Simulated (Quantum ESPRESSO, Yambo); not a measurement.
# CsI (Pm-3m): Bethe-Salpeter spectra with Yambo, part 3 of 3

Wanted: excitons and ε₂ of CsI (Pm-3m).

Quantum ESPRESSO 7.5 and Yambo 5.3.0; PBE and many-body steps on it, plane waves. Known limits of the many-body steps: not at the basis limit; no spin-orbit coupling in some runs; bindings not settled in the k mesh.

So far. Step 8 (Empty states on the mesh, 6×6×6 mesh, 70 bands): On this mesh the gap is 3.640 eV. Step 10 (k mesh (6×6×6)): The lowest state lies at 4.932 eV, 0.485 eV under the direct gap.

## 11. Spectrum in a wider window

Level of this step: Bethe-Salpeter equation on PBE with a scissors shift with spin-orbit coupling, plane waves, norm-conserving pseudopotentials (Yambo).

bse6.in reads:

```
optics
bss
bse
em1s
dipoles
rim_cut
RandQpts= 1000000
RandGvec= 1 RL
Chimod= "HARTREE"
BSKmod= "SEX"
BSEmod= "resonant"
BSSmod= "h"
BSENGexx= 20 Ry
BSENGBlk= 4 Ry
% BSEQptR
 1 | 1 |
%
% BSEBands
 21 | 38 |
%
% BEnRange
 0 | 10 | eV
%
% BDmRange
 0.1 | 0.1 | eV
%
BEnSteps= 101
% BLongDir
 1 | 0 | 0 |
%
% BndsRnXs
 11 | 70 |
%
NGsBlkXs= 4 Ry
% LongDrXs
 1 | 1 | 1 |
%
% KfnQP_E
 1.777 | 1.0 | 1.0 |
%
BSHayTrs= -0.02
FFTGvecs= 34 Ry
```

Started as:

```bash
> OMP_NUM_THREADS=2 mpirun -n 2 yambo -F bse6.in -J bse6,bse5_W -C bse6 > bse6.log
```

The log of the run:

```text
 Yambo, version 5.3.0

 [02] CORE Variables Setup
 =========================

  [... cell, symmetries and grids as in the set-up ...]

  [02.05] Energies & Occupations
  ==============================

  [X] === General ===
  [X] Electronic Temperature                        :  0.000000  0.000000 [eV K]
  [X] Bosonic    Temperature                        :  0.000000  0.000000 [eV K]
  [X] Finite Temperature mode                       : no
  [X] El. density                                   :  0.27300E+24 [cm-3]
  [X] Fermi Level                                   :  4.390608 [eV]

  [X] === Gaps and Widths ===
  [X] Conduction Band Min                           :  3.639504 [eV]
  [X] Valence Band Max                              :  0.000000 [eV]
  [X] Filled Bands                                  :  26
  [X] Empty Bands                                   :   27   70
  [X] Direct Gap                                    :  3.639504 [eV]
  [X] Direct Gap localized at k                     :  1
  [X] Indirect Gap                                  :  3.639504 [eV]
  [X] Indirect Gap between kpts                     :  1  1
  [X] Last valence band width                       :  1.314725 [eV]
  [X] 1st conduction band width                     :  2.991020 [eV]

 [03] Transferred momenta grid and indexing
 ==========================================

 IBZ Q-points                                      :  20
 BZ  Q-points                                      :  216

 K/Q-points units:
 rlu = crystal or reduced units; cc = cartesian coordinates; iku = interal k-units

 Q [ 1]         [rlu]:  0.000000  0.000000  0.000000
 Q [ 2]         [rlu]:  0.000000  0.000000  0.166667
 Q [ 3]         [rlu]:  0.000000  0.000000  0.333333
[...]
[K+QP] Last valence band width                    :  1.314725 [eV]
  [K+QP] 1st conduction band width                  :  2.991020 [eV]

  [coarse-grid] Minimum Bare Gap        [ev]:  3.639504
  [coarse-grid] Minimum Gap Correction  [ev]:  1.777000

  Eqp @ K [ 1]
  -44.13614 -44.13614 -44.13614 -44.13614 -42.42430 -42.42430 -42.42343 -42.42343
  -42.42343 -42.42343 -20.59293 -20.59293 -10.88414 -10.88414  -8.45422  -8.45422
   -6.81645     -6.81645     -6.81645     -6.81645     -1.05863     -1.05863    -0.283662E-7 -0.273721E-7
[...]
Eqp @ K [ 2]
[...]
Eqp @ K [ 3]
[...]
Eqp @ K [ 8]
[...]
Eqp @ K [ 9]
[...]
[... 61 further rows ...]
   11.36787  11.36787  12.34482  12.34482  13.93432  13.93435  14.94626  14.94626
   14.94627  14.94628  14.98894  14.98897  15.40067  15.40067  15.40067  15.40067

 [06] Dipoles
 ============

  [06.01] Setup: observables and procedures
  =========================================

  [WARNING] [r,Vnl^pseudo] included in position and velocity dipoles.

  [WARNING] In case H contains other non local terms, these are neglected

 [07] Static Dielectric Matrix
 =============================

    [08.01.05.02] Main kernel loop
    ==============================

    [08.01.05.03] Wave-Function Phases
    ==================================

    [BSE] WF phases found       :  23.73843 [o/o]

   [08.01.06] BSE solver(s) @q1
   ============================

   [08.01.07] Haydock Solver in the optics basis @q1 using the hermitian scheme
   ============================================================================

   Accuracy (requested)      : -0.020000 [o/o]

   [WARNING] [EPS_extend] Possible inaccuracy in the EPS prolungation

   [WARNING] [EPS_extend] Possible inaccuracy in the EPS prolungation

   [WARNING] [EPS_extend] Possible inaccuracy in the EPS prolungation

[...]
[WARNING] [EPS_extend] Possible inaccuracy in the EPS prolungation

   [WARNING] [EPS_extend] Possible inaccuracy in the EPS prolungation
   Iterations                :   83

 [11] Game Over & Game summary
```

This step gave:

| Quantity | Value |
| --- | --- |
| transitions in the window | 15552 |
| direct gap of the transition levels | 5.417 eV |

The ε₂ has structure finer than the step of the table below, so its rows give means over 0.5 eV, whole bins alone (the curve runs from 0 to 10 eV). Peaks (eV: height): BSE 5.40: 5.48, 6.00: 7.23, 7.10: 5.29, 8.20: 5.24; no electron-hole interaction 7.20: 5.75, 7.70: 7.95, 8.20: 5.73, 8.80: 5.95.

Field along x; broadening 0.1 eV; transition window only. Limits: finite bands, cutoff and mesh; exciton not shown settled in the k mesh. ε₂ against photon energy; means over each step:

```csv
photon energy (eV),BSE,no electron-hole interaction
0.5,0.0160,0.0104
1.0,0.0193,0.0121
1.5,0.0237,0.0141
2.0,0.0299,0.0167
2.5,0.0393,0.0202
3.0,0.0544,0.0250
3.5,0.0822,0.0319
4.0,0.147,0.0426
4.5,0.498,0.0616
5.0,2.99,0.120
5.5,4.25,0.384
6.0,5.70,1.00
6.5,4.01,2.10
7.0,4.48,4.38
7.5,3.14,5.63
8.0,3.53,5.25
8.5,3.30,4.39
9.0,1.75,4.89
9.5,1.08,3.76
```

## 12. The runs together

```csv
run,mesh,transitions,broadening (eV),direct gap (eV),lowest state (eV),binding (eV),mesh cell's term (eV),tallest peak (eV),height
excitons,4×4×4,1536,0.1,5.417,4.719,0.698,0.717,5.65,7.44
k mesh (6×6×6),6×6×6,3456,0.1,5.417,4.932,0.485,0.486,6.10,5.07
spectrum in a wider window,6×6×6,15552,0.1,5.417,-,-,-,6.00,7.23
```

## 13. What came out

| Property | Result |
| --- | --- |
| excitons | lowest state 4.719 eV (not settled in the k mesh) |
| k mesh (6×6×6) | lowest state 4.932 eV (not settled in the k mesh) |
| spectrum in a wider window | tallest peak 6.0 eV |

**Reading.** On the 4×4×4 mesh the lowest exciton lies at 4.719 eV, 0.698 eV below the direct gap; one cell of the mesh carries a screened Coulomb term of 0.72 eV, so this binding is not shown settled. That state is dark or weak; the first strong one lies at 4.741 eV. Bindings below are those of the lowest state. k mesh (6×6×6), against «excitons (4×4×4)»: the lowest state moves by +0.213 eV (keys changed: BSEBands, the mesh and the band window). Spectrum in a wider window, against «k mesh (6×6×6)»: the tallest peak goes from 6.10 eV to 6.00 eV (keys changed: BSEBands, BSSmod, BEnRange, BSHayTrs, BEnSteps and the band window). Lines within a few meV of each other can be one level split by numerical noise, or distinct levels. Screening is static and electronic alone, and only transitions inside the band window count.

[Paths, hosts, dates, memory and timing lines, banners, echoed tables and standing remarks are left out of the program output.]

[Logs are printed without paths, hosts, clocks, repeated set-up lines and the standing remarks that a program may print on its own settings, such as how far it seeks lower states.]

[Runs of the session that timed out or met a known fault of the program may be left out.]

[Hosts, paths, dates, database ids (printed as entryN), source tags and the programs' standing remarks are cut or masked in the printed files.]
